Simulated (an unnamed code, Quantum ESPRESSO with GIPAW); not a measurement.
# MgAl2C2: from the crystal structure to its NMR spectrum, part 2 of 2

Wanted: NMR shieldings and quadrupolar couplings for each site of MgAl2C2.

Quantum ESPRESSO with GIPAW; PBEsol.

So far. Step 3 (Magnetic response): An axis of order three or more runs through Al, Mg and C, so two principal values coincide and the skew is ±1. In this run the largest span is that of Al (site symmetry 3m), with principal values 412.6, 439.8 and 439.8 ppm.

## Step 4: Field gradients

Level of this step: DFT, PBEsol, plane-wave PAW, default files, scalar-relativistic, field gradients (unnamed code).

27Al and 25Mg have a quadrupole moment, which couples to the field gradient and broadens the lines. The gradient is a property of the ground-state density and needs no response; it is taken from a second code that counts the whole PAW charge. C_Q = eQV_zz/h, with Q = 0.1466 barn for 27Al, 0.1994 barn for 25Mg.

This step: DFT, PBEsol, plane-wave PAW, default files (PAW set soft_2), scalar-relativistic, field gradients (unnamed code), on the same atoms.

input.yaml reads:

```yaml
crystal:
  lattice:
    - [3.377, 0.0, 0.0]
    - [-1.6885, 2.9245677886, 0.0]
    - [0.0, 0.0, 5.817]
  atoms:
    - { symbol: Al, position: [0.66666667, 0.33333333, 0.6498901416] }
    - { symbol: Al, position: [0.33333333, 0.66666667, 0.3501098584] }
    - { symbol: Mg, position: [0.0, 0.0, 0.0] }
    - { symbol: C, position: [0.66666667, 0.33333333, 0.2698795897] }
    - { symbol: C, position: [0.33333333, 0.66666667, 0.7301204103] }
kpoints:
  mp_grid: { grid: [9, 9, 5] }
scf:
  occupations: { method: fixed }
hamiltonian:
  xc: pbesol
  pseudopotentials: { kind: paw, frozen_core: stored }
output:
  forces: false
  stress: false
  efg: { quadrupole_moments_barn: { Al: 0.1466, Mg: 0.1994 } }
```

The run is started by

```console
$ dft run input.yaml --threads 4 --pin off --max-ram 8192MiB --backend cpu --events-out ev --progress --plain --runs-dir out
```

Log:

```text
[... set-up, SCF cycles and energies left out ...]
--- PAW observables at the nuclei: V_zz in 10²¹ V/m², potentials from the cell's mean, atoms counted from 1 ---
  atom   1  Al V_zz =    +2.383313   η = 0.0000   by run symmetry: allowed   C_q = +8.4483 MHz
  atom   2  Al V_zz =    +2.383313   η = 0.0000   by run symmetry: allowed   C_q = +8.4483 MHz
  atom   3  Mg V_zz =    -0.270510   η = 0.0000   by run symmetry: allowed   C_q = -1.3043 MHz
  atom   4  C  V_zz =    +0.935909   η = 0.0000   by run symmetry: allowed
  atom   5  C  V_zz =    +0.935909   η = 0.0000   by run symmetry: allowed
[the lines on potentials at the nuclei are left out]
```

Run time: 1.2 s. Hardware: 4 threads of Arm Neoverse V1, shared host; peak memory 0.33 GiB.

Among nuclei of half-integer spin the second-order effect is largest for 27Al on Al (spin 5/2, C_Q 8.45 MHz): at 9.4 T it moves the centre of gravity of the MAS line by -39 ppm from δ_iso, and by a quarter of that at twice the field, by δ_Q = −(3/40)(C_Q/ν0)²(1 + η²/3)[I(I+1) − 3/4]/[I²(2I−1)²] × 10⁶ ppm with ν0 = 104.4 MHz.

## Step 5: NMR parameters by site

A shielding is counted from the bare nucleus and a shift from a reference compound, with the opposite sign. Here the reference is a mean over several measured solids, with the slope held at one.

Shifts follow from reference lines fitted to measured solids with this functional and these files. 13C: δ = (162.2 − σ), zero at TMS, fitted to 6 measured values, from C, KHCO3, Li2CO3, MgCO3, Na2CO3 and SiC, with a scatter of 0.77 ppm r.m.s., on σ without the shape term. Kinds of site that fitted badly were split off after the misses were seen, so the scatter is that of the points kept.

Covalently bonded atoms count as neighbours within 1.18 times the sum of their radii. Otherwise a cation's neighbours lie within 1.2 times its shortest bond (1.3 for large cations, each anion's radius taken off where they differ), and an anion's are the cations that count it.

| site | atom no. | atoms in cell | surroundings | bonds (Å) | δ_iso (ppm) | C_Q (MHz) | η_Q |
| --- | --- | --- | --- | --- | --- | --- | --- |
| Al | 1 | 2 | AlC4 | 2.00 to 2.21 | - | 8.45 | 0.00 |
| Mg | 3 | 1 | MgC6 | 2.503 | - | -1.30 | 0.00 |
| C | 4 | 2 | CAl4Mg3 | 2.00 to 2.50 | 56.3 | - | - |

Simulated spectrum, 13C MAS at 10 kHz, 9.4 T (100.7 MHz), lines broadened by 0.8 ppm; rigid lattice, with dipolar and J couplings left out: a single narrow line at 56.3 ppm.

Simulated spectrum: 27Al fast MAS, 9.4 T (104.4 MHz), central transition to second order, lines broadened by 1.2 ppm; the axis counts ppm from the isotropic position of Al, as −Δσ; rigid lattice, with dipolar and J couplings and satellite transitions left out.

offset (ppm), intensity and a bar:
```
     -5.9       0.00 
     -9.0       0.00 
    -12.1       0.02 #
    -14.5       1.00 ##############################
    -15.2       0.75 #######################
    -18.1       0.39 ############
    -21.2       0.30 #########
    -24.3       0.26 ########
    -27.2       0.24 #######
    -30.3       0.22 #######
    -33.5       0.21 ######
    -36.3       0.21 ######
    -39.5       0.20 ######
    -42.6       0.20 ######
    -45.7       0.21 ######
    -48.6       0.22 ######
    -51.7       0.23 #######
    -54.8       0.27 ########
    -57.7       0.33 ##########
    -60.8       0.73 ######################
    -61.1       0.75 ######################
    -64.0       0.05 #
    -66.8       0.04 #
    -70.0       0.04 #
    -73.1       0.03 #
    -76.2       0.03 #
    -79.1       0.03 #
    -82.2       0.03 #
    -85.3       0.03 #
    -88.2       0.03 #
    -91.3       0.03 #
    -94.4       0.03 #
    -97.3       0.03 #
   -100.4       0.00 
   -103.6       0.00 
   -106.4       0.00
```

Most prominent maxima (ppm: height): -14.5: 1.00, -61.1: 0.75.

Simulated spectrum: 25Mg fast MAS, 7.05 T (18.4 MHz), central transition to second order, lines broadened by 3 ppm; the axis counts ppm from the isotropic position of Mg, as −Δσ; rigid lattice, with dipolar and J couplings and satellite transitions left out.

offset (ppm), intensity and a bar:
```
      3.8       0.00 
      0.9       0.00 
     -2.0       0.01 
     -4.9       0.02 
     -7.6       0.06 ##
    -10.5       0.76 #######################
    -11.6       1.00 ##############################
    -13.4       0.79 ########################
    -16.1       0.55 #################
    -19.0       0.46 ##############
    -21.9       0.41 ############
    -24.6       0.38 ############
    -27.5       0.37 ###########
    -30.5       0.36 ###########
    -33.4       0.36 ###########
    -36.1       0.38 ###########
    -39.0       0.41 ############
    -41.9       0.47 ##############
    -44.6       0.64 ###################
    -46.1       0.78 #######################
    -47.5       0.59 ##################
    -50.4       0.10 ###
    -53.1       0.07 ##
    -56.0       0.07 ##
    -58.9       0.06 ##
    -61.8       0.06 ##
    -64.5       0.05 ##
    -67.4       0.05 ##
    -70.3       0.05 #
    -73.0       0.05 #
    -75.9       0.02 #
    -78.8       0.00 
    -81.5       0.00 
    -84.4       0.00 
    -87.3       0.00 
    -90.0       0.00
```

Most prominent maxima (ppm: height): -11.6: 1.00, -46.1: 0.78.

## Step 6: Other settings and structures

Each row names what was changed: another mesh tests the sampling of the zone; the other centring of the mesh tests the sampling; another functional shows how far the paramagnetic term hangs on the exchange-correlation form.

Changes of σ_iso (ppm) against the run above (PBEsol, cutoffs 65 and 390 Ry, mesh 9×9×5). A run is marked as doubtful where the f-sum miss passes 0.015 electrons, or that much for each three atoms in larger cells (with Tl, Pb, Hg, Bi or Sn a third of that, or a mesh spacing over 0.26 Å⁻¹), or where the susceptibility is unphysically large.

```
                run  f-sum miss    Al     Mg      C
       mesh 12×12×6      0.0022  +0.5   +0.4   +0.1
       mesh shifted      0.0089  +0.6   +0.9   +0.3
mesh 5×5×3 (marked)        0.55  -9.4  -15.5  -13.8
           Wu-Cohen       0.018  -0.9   +1.1   -0.2
```

The largest move is -15.5 ppm, on Mg, from mesh 5×5×3.

## Step 7: Outcome

```
13C shift                         : 56.3 ppm
27Al shielding without shape term : 430.7 ppm
27Al size of C_Q                  : 8.45 MHz
25Mg shielding without shape term : 549.1 ppm
25Mg size of C_Q                  : 1.30 MHz
```

**Reading.** 13C has one site (CAl4Mg3), with isotropic shift 56.3 ppm. Going to mesh 12×12×6 changes no isotropic shielding by more than 0.49 ppm, so the main run is converged in that respect. A higher cutoff was not carried through on these files. The largest change with the functional is 1.1 ppm in absolute shielding; part of that drops out once each functional has its own reference line. This build of gipaw.x prints that it is not audited and that its numbers are no references by themselves. It also reports spline_ps as false although the input sets it; why was not traced. The field gradients use PAW files made for PBE.

[Banner, clock, file and message-heading lines were taken out of the pw.x and gipaw.x logs.]

[Logs are printed without paths, hosts, clocks, repeated set-up lines and the standing remarks that a program may print on its own settings, such as how far it seeks lower states.]

[Hosts, paths, dates, database ids (printed as entryN), source tags and the programs' standing remarks are cut or masked in the printed files.]

[Where no reference line passes its bar on scatter, no shift is given, so a measured shift of this compound may stand uncompared.]

[This study's Quantum ESPRESSO runs used a patched development version (8.0dev).]
